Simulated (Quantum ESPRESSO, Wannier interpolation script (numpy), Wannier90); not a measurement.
# Ta: Hall response at cheaper and tighter settings, part 2 of 2

Cheaper and tighter settings are run for Ta. Which results move, and what do they cost?

Quantum ESPRESSO and Wannier90; PBE, plane waves, spinors with spin–orbit coupling; Wannier interpolation.

So far, spin Hall conductivity: step 6 (Berry-phase sums) -134.

**9. Berry-phase sums**

Level of this step: Wannier interpolation of PBE plane-wave DFT on spinors with spin-orbit coupling, PseudoDojo norm-conserving fully relativistic potentials; rigid bands, intrinsic parts (Wannier interpolation script (numpy)).

The same sums are made on Wannier90's model.

Contents of berry.in:

```
seed = w
model = wannier90
reduce_mesh = true
fermi_energy = 18.48817
temperature = 300
threads = 4
electrons = 5
meshes = 42 42 42  90 90 90  132 132 132
outer_window = 10.36 58.65
frozen_window = 10.36 21.49
broadening = 0.1
```

On the command line:

```sh
> python berry.py berry.in
```

Log:

```text
Wannier interpolation of Berry-phase quantities

 bands 38, functions 18, k-points 216 (6 6 6), neighbours 12
 states in the outer window: 32 to 36; frozen: 4 to 10
 subspace: Omega_I = 17.9577 A^2 [...]; least singular value of the projections 3.56e-02; [...]; share on the trial orbitals 0.9625
 total spread 30.8296 A^2
   n      centre (A)                     spread (A^2)
   1    0.0000    0.0000    0.0000     2.2102
   2    0.0000    0.0000    0.0000     2.2102
   3    0.0000    0.0000    0.0000     2.4146
   4    0.0000    0.0000    0.0000     2.4146
   5    0.0000    0.0000    0.0000     2.4147
   6    0.0000    0.0000    0.0000     2.4147
[...]
sums are averaged over 96 operations of the point group (48 with time reversal)
 Fermi level of the model for 5 electrons at 300 K: 18.4209 eV (-67 meV from the typed one)
 model ready after 4 s

 anomalous Hall conductivity at the Fermi level (S/cm)
   mesh            T = 0: yz          zx          xy    |  T: yz          zx          xy       seconds   points summed
   42   42   42          0.0         0.0         0.0  |         0.0         0.0         0.0       9.9     74088
   90   90   90          0.0         0.0         0.0  |         0.0         0.0         0.0       3.6     25920
  132  132  132          0.0         0.0         0.0  |         0.0         0.0         0.0       9.6     70848
 mesh 42 42 42: spin Hall z:xy x:yz y:zx    -119.7    -119.7    -119.7; orbital    4117.2    4117.2    4117.2; Nernst   0.000   0.000   0.000
 mesh 90 90 90: spin Hall z:xy x:yz y:zx    -119.4    -119.4    -119.4; orbital    4117.1    4117.1    4117.1; Nernst   0.000   0.000   0.000
 mesh 132 132 132: spin Hall z:xy x:yz y:zx    -119.7    -119.7    -119.7; orbital    4116.9    4116.9    4116.9; Nernst   0.000   0.000   0.000
 largest part removed by the averaging on the shifted mesh 42 42 42 (noise of model and mesh): ahc 0, shc 9, ohc 8

 at the Fermi level, T = 300 K: states below 5.000, density of states 1.327 /eV a cell
[...]
plasma energies xx yy zz (eV):    8.690    8.690    8.690
[...]
spin Hall conductivity ((hbar/e) S/cm); rows current, columns field
   x         0.0        0.0        0.0
             0.0        0.0     -119.7
             0.0      119.7        0.0
   y         0.0        0.0      119.7
             0.0        0.0        0.0
          -119.7        0.0        0.0
   z         0.0     -119.7        0.0
           119.7        0.0        0.0
             0.0        0.0        0.0
 orbital (atom-centred) Hall conductivity ((hbar/e) S/cm); rows current, columns field
   x         0.0        0.0        0.0
             0.0        0.0     4116.9
             0.0    -4116.9        0.0
   y         0.0        0.0    -4116.9
             0.0        0.0        0.0
          4116.9        0.0        0.0
   z         0.0     4116.9        0.0
         -4116.9        0.0        0.0
             0.0        0.0        0.0
[...]
done after 27 s
```

Run time: 27 s. Hardware: 4 threads of Arm Neoverse V2, shared host; peak memory 0.33 GiB; 1.7 min of CPU time.

Counting electrons on the dense mesh moves the Fermi energy by -67 meV from the typed one; the mesh and smearing of the self-consistent run and the miss of the model all enter. All sums of the script use the moved value.

The model follows the run's bands within 1.5 eV of the Fermi energy to 18 meV r.m.s. and 58 meV at worst, inside the 50 and 400 meV that were set as limits.

On the meshes from coarse to fine the spin Hall component z:xy at 300 K reads -120, -119 and -120 (hbar/e) S/cm. The last step changes it by under 1 %, so at the Fermi energy the sum has settled for this model.

**10. Self-consistent run, Quantum ESPRESSO**

The chain is run anew with the cutoff, the self-consistent mesh, the Wannier mesh and the top of the frozen window raised together, so their effects aren't told apart.

Contents of scf.in:

```
&control
  calculation = 'scf', prefix = 'w', outdir = './tmp', pseudo_dir = './pseudo'
/
&system
  ibrav = 0, nat = 1, ntyp = 1
  ecutwfc = 58
  occupations = 'smearing', smearing = 'fd', degauss = 0.003675
  nbnd = 29
  noncolin = .true., lspinorb = .true.
/
&electrons
  conv_thr = 1e-09, mixing_beta = 0.4, mixing_mode = 'plain', electron_maxstep = 100
/
CELL_PARAMETERS angstrom
 -1.65128000 1.65128000 1.65128000
 1.65128000 -1.65128000 1.65128000
 1.65128000 1.65128000 -1.65128000
ATOMIC_SPECIES
 Ta 1.0 Ta.upf
ATOMIC_POSITIONS crystal
 Ta 0.00000000 0.00000000 0.00000000
K_POINTS automatic
 11 11 11 0 0 0
```

On the command line:

```sh
> OMP_NUM_THREADS=1 mpirun -n 4 pw.x -nk 4 -in scf.in > scf.out
```

Log:

```text
[excerpt: banner, timings and solver notes left out]
[banner, memory and clock lines left out]
     bravais-lattice index     =            0
     lattice parameter (alat)  =       5.4048  a.u.
     unit-cell volume          =     121.5399 (a.u.)^3
     number of atoms/cell      =            1
     number of atomic types    =            1
     number of electrons       =        13.00
     number of Kohn-Sham states=           29
[...]
The total energy is F=E-TS. E is the sum of the following terms:
     one-electron contribution =     -16.90842619 Ry
     hartree contribution      =      14.69393023 Ry
     xc contribution           =     -29.70515873 Ry
     ewald contribution        =     -98.54782347 Ry
     convergence has been achieved in   7 iterations
     XML data file, charge density, pseudopotentials, collected wavefunctions
                                        0.00s GPU  (     474 calls)
                                        0.00s GPU  (     474 calls)
[key lines of the parts left out:]
!    total energy              =    -130.46811881 Ry
the Fermi energy is    18.4288 ev
```

Run time: 11 s. Hardware: 4 MPI ranks.

This step gave:

- Fermi energy: 18.43 eV

The run, held to time reversal, converged; its Fermi energy lies at 18.43 eV on this program's zero.

Against the run before, the free energy moves by -26 meV an atom.

**11. Wannier90**

Wannier90 is run for this member, with no localisation steps.

Contents of w.win:

```
num_wann = 18
num_bands = 38
exclude_bands = 1-8
dis_win_max = 57.92
dis_froz_max = 22.43
dis_num_iter = 100
dis_conv_tol = 1e-7
dis_mix_ratio = 0.8
num_iter = 0
conv_tol = 1e-6
conv_window = 4
num_print_cycles = 50
guiding_centres = true
spinors = true
spn_formatted = true
write_u_matrices = true
begin projections
f=0.000000,0.000000,0.000000:s;p;d
end projections
begin unit_cell_cart
ang
 -1.65128000 1.65128000 1.65128000
 1.65128000 -1.65128000 1.65128000
 1.65128000 1.65128000 -1.65128000
end unit_cell_cart
begin atoms_frac
Ta 0.00000000 0.00000000 0.00000000
end atoms_frac
mp_grid = 7 7 7
begin kpoints
 0.0000000000 0.0000000000 0.0000000000
 0.0000000000 0.0000000000 0.1428571429
 0.0000000000 0.0000000000 0.2857142857
 ... (the rest of the uniform mesh)
end kpoints
```

On the command line:

```sh
> OMP_NUM_THREADS=1 mpirun -n 4 wannier90.x w > wannier90.out
```

Log:

```text
[excerpt: banners, tables of k-points and intermediate centres left out]
                                    SYSTEM
                                    ------
                              Lattice Vectors (Ang)
                    a_1    -1.651280   1.651280   1.651280
                    a_2     1.651280  -1.651280   1.651280
                    a_3     1.651280   1.651280  -1.651280
                   Unit Cell Volume:      18.01035  (Ang^3)
                        Reciprocal-Space Vectors (Ang^-1)
                    b_1    -0.000000   1.902520   1.902520
[...]
 All done: wannier90 exiting
```

This step gave:

```
gauge-invariant spread : 18.52 Å²
diagonal spread        : 0.003760 Å²
off-diagonal spread    : 13.31 Å²
total spread           : 31.83 Å²
```

Interpolated by postw90 (geninterp) along a path through the zone, the model misses the run's bands near the Fermi energy by 13 meV r.m.s. (63 meV at most).

**12. Interpolation on dense meshes**

The same sums are made on Wannier90's model.

Contents of berry.in:

```
seed = w
model = wannier90
reduce_mesh = true
fermi_energy = 18.42880
temperature = 300
threads = 4
electrons = 5
meshes = 42 42 42  91 91 91  133 133 133
outer_window = 10.36 57.92
frozen_window = 10.36 22.43
broadening = 0.1
```

On the command line:

```sh
> python berry.py berry.in
```

Log:

```text
Wannier interpolation of Berry-phase quantities

 bands 38, functions 18, k-points 343 (7 7 7), neighbours 12
 states in the outer window: 32 to 36; frozen: 4 to 10
 subspace: Omega_I = 18.5173 A^2 [...]; least singular value of the projections 3.58e-02; [...]; share on the trial orbitals 0.9636
 total spread 31.8313 A^2
   n      centre (A)                     spread (A^2)
   1    0.0000    0.0000    0.0000     2.3014
   2    0.0000    0.0000    0.0000     2.3014
   3    0.0000    0.0000    0.0000     2.5173
   4    0.0000    0.0000    0.0000     2.5173
   5    0.0000    0.0000    0.0000     2.5174
   6    0.0000    0.0000    0.0000     2.5174
[...]
sums are averaged over 96 operations of the point group (48 with time reversal)
 Fermi level of the model for 5 electrons at 300 K: 18.4226 eV (-6 meV from the typed one)
 model ready after 4 s

 anomalous Hall conductivity at the Fermi level (S/cm)
   mesh            T = 0: yz          zx          xy    |  T: yz          zx          xy       seconds   points summed
   42   42   42          0.0         0.0         0.0  |         0.0         0.0         0.0       9.2     74088
   91   91   91          0.0         0.0         0.0  |         0.0         0.0         0.0       3.7     28812
  133  133  133          0.0         0.0         0.0  |         0.0         0.0         0.0       9.4     75460
 mesh 42 42 42: spin Hall z:xy x:yz y:zx    -112.9    -112.9    -112.9; orbital    4083.4    4083.4    4083.4; Nernst   0.000   0.000   0.000
 mesh 91 91 91: spin Hall z:xy x:yz y:zx    -112.5    -112.5    -112.5; orbital    4083.1    4083.1    4083.1; Nernst   0.000   0.000   0.000
 mesh 133 133 133: spin Hall z:xy x:yz y:zx    -113.0    -113.0    -113.0; orbital    4083.2    4083.2    4083.2; Nernst   0.000   0.000   0.000
 largest part removed by the averaging on the shifted mesh 42 42 42 (noise of model and mesh): ahc 0, shc 8, ohc 14

 at the Fermi level, T = 300 K: states below 5.000, density of states 1.334 /eV a cell
[...]
plasma energies xx yy zz (eV):    8.715    8.715    8.715
[...]
spin Hall conductivity ((hbar/e) S/cm); rows current, columns field
   x         0.0        0.0        0.0
             0.0        0.0     -113.0
             0.0      113.0        0.0
   y         0.0        0.0      113.0
             0.0        0.0        0.0
          -113.0        0.0        0.0
   z         0.0     -113.0        0.0
           113.0        0.0        0.0
             0.0        0.0        0.0
 orbital (atom-centred) Hall conductivity ((hbar/e) S/cm); rows current, columns field
   x         0.0        0.0        0.0
             0.0        0.0     4083.2
             0.0    -4083.2        0.0
   y         0.0        0.0    -4083.2
             0.0        0.0        0.0
          4083.2        0.0        0.0
   z         0.0     4083.2        0.0
         -4083.2        0.0        0.0
             0.0        0.0        0.0
[...]
done after 27 s
```

Wall time 27 s (4 threads); peak memory 0.49 GiB; 98 s of CPU time.

The model follows the run's bands within 1.5 eV of the Fermi energy to 13 meV r.m.s. and 63 meV at worst, inside the 50 and 400 meV that were set as limits.

On the meshes from coarse to fine the spin Hall component z:xy at 300 K reads -113, -112 and -113 (hbar/e) S/cm. The last step changes it by under 1 %, so at the Fermi energy the sum has settled for this model.

**13. Trends**

```csv
run,spin Hall conductivity ((hbar/e) S/cm),"miss along the path near the Fermi energy, r.m.s. (eV)"
"598.7 eV, SCF 7×7×7, Wannier 5×5×5",-134,0.0445
"666.7 eV, SCF 9×9×9, Wannier 6×6×6",-120,0.0177
"789.1 eV, SCF 11×11×11, Wannier 7×7×7",-113,0.0129
```

The runs together, line z:xy. Spin Hall conductivity, z:xy against shift of the Fermi energy, zero at the neutral filling; values in (hbar/e) S/cm:

```
shift of the Fermi energy (eV)  598.7 eV, SCF 7×7×7, Wannier 5×5×5  666.7 eV, SCF 9×9×9, Wannier 6×6×6  789.1 eV, SCF 11×11×11, Wannier 7×7×7
                         -1.50                                 602                                 563                                    543
                         -1.35                                 400                                 420                                    359
                         -1.20                                18.3                                41.7                                    3.7
                         -1.05                                -276                                -221                                   -229
                         -0.95                                -370                                -270                                   -269
                         -0.80                                -403                                -296                                   -279
                         -0.65                                -427                                -367                                   -340
                         -0.50                                -490                                -464                                   -452
                         -0.35                                -258                                -229                                   -211
                         -0.20                                -131                                -107                                  -94.9
                         -0.05                                -126                                -110                                   -101
                          0.00                                -134                                -120                                   -113
                          0.05                                -145                                -134                                   -128
                          0.20                                -206                                -198                                   -200
                          0.35                                -315                                -309                                   -317
                          0.50                                -502                                -493                                   -503
                          0.65                                -775                                -780                                   -781
                          0.80                                -903                                -931                                   -937
                          0.95                               -1000                               -1034                                  -1044
                          1.05                               -1040                               -1079                                  -1091
                          1.20                               -1003                               -1034                                  -1050
                          1.35                                -952                                -978                                   -998
                          1.50                                -913                                -938                                   -956
```

**14. Summary of results**

```json
{
  "spin Hall conductivity z:xy, 598.7 eV, SCF 7×7×7, Wannier 5×5×5": "-134 (hbar/e) S/cm",
  "spin Hall conductivity z:xy, 666.7 eV, SCF 9×9×9, Wannier 6×6×6": "-120 (hbar/e) S/cm",
  "spin Hall conductivity z:xy, 789.1 eV, SCF 11×11×11, Wannier 7×7×7": "-113 (hbar/e) S/cm"
}
```

In words: From the first to the last of the runs compared the spin Hall conductivity goes from -134 to -113 (hbar/e) S/cm; the last two runs agree within 7 %. Only the intrinsic part is computed; wherever there are carriers, scattering adds side-jump and skew parts of either sign.

[Logs and program files are shortened in this print: banners, set-up blocks, solver, clock and traceback lines can be left out without a mark of their own.]

[Logs are printed without paths, hosts, clocks, repeated set-up lines and the standing remarks that a program may print on its own settings, such as how far it seeks lower states.]

[Hosts, paths, dates, database ids (printed as entryN), source tags and the programs' standing remarks are cut or masked in the printed files.]

[Where a cell is said to come from a database of computed structures, the database is the Materials Project.]

[Lattice constants of own cells that a recipe calls measured were typed without a cited source.]

[This study's Quantum ESPRESSO runs used version 7.5.]
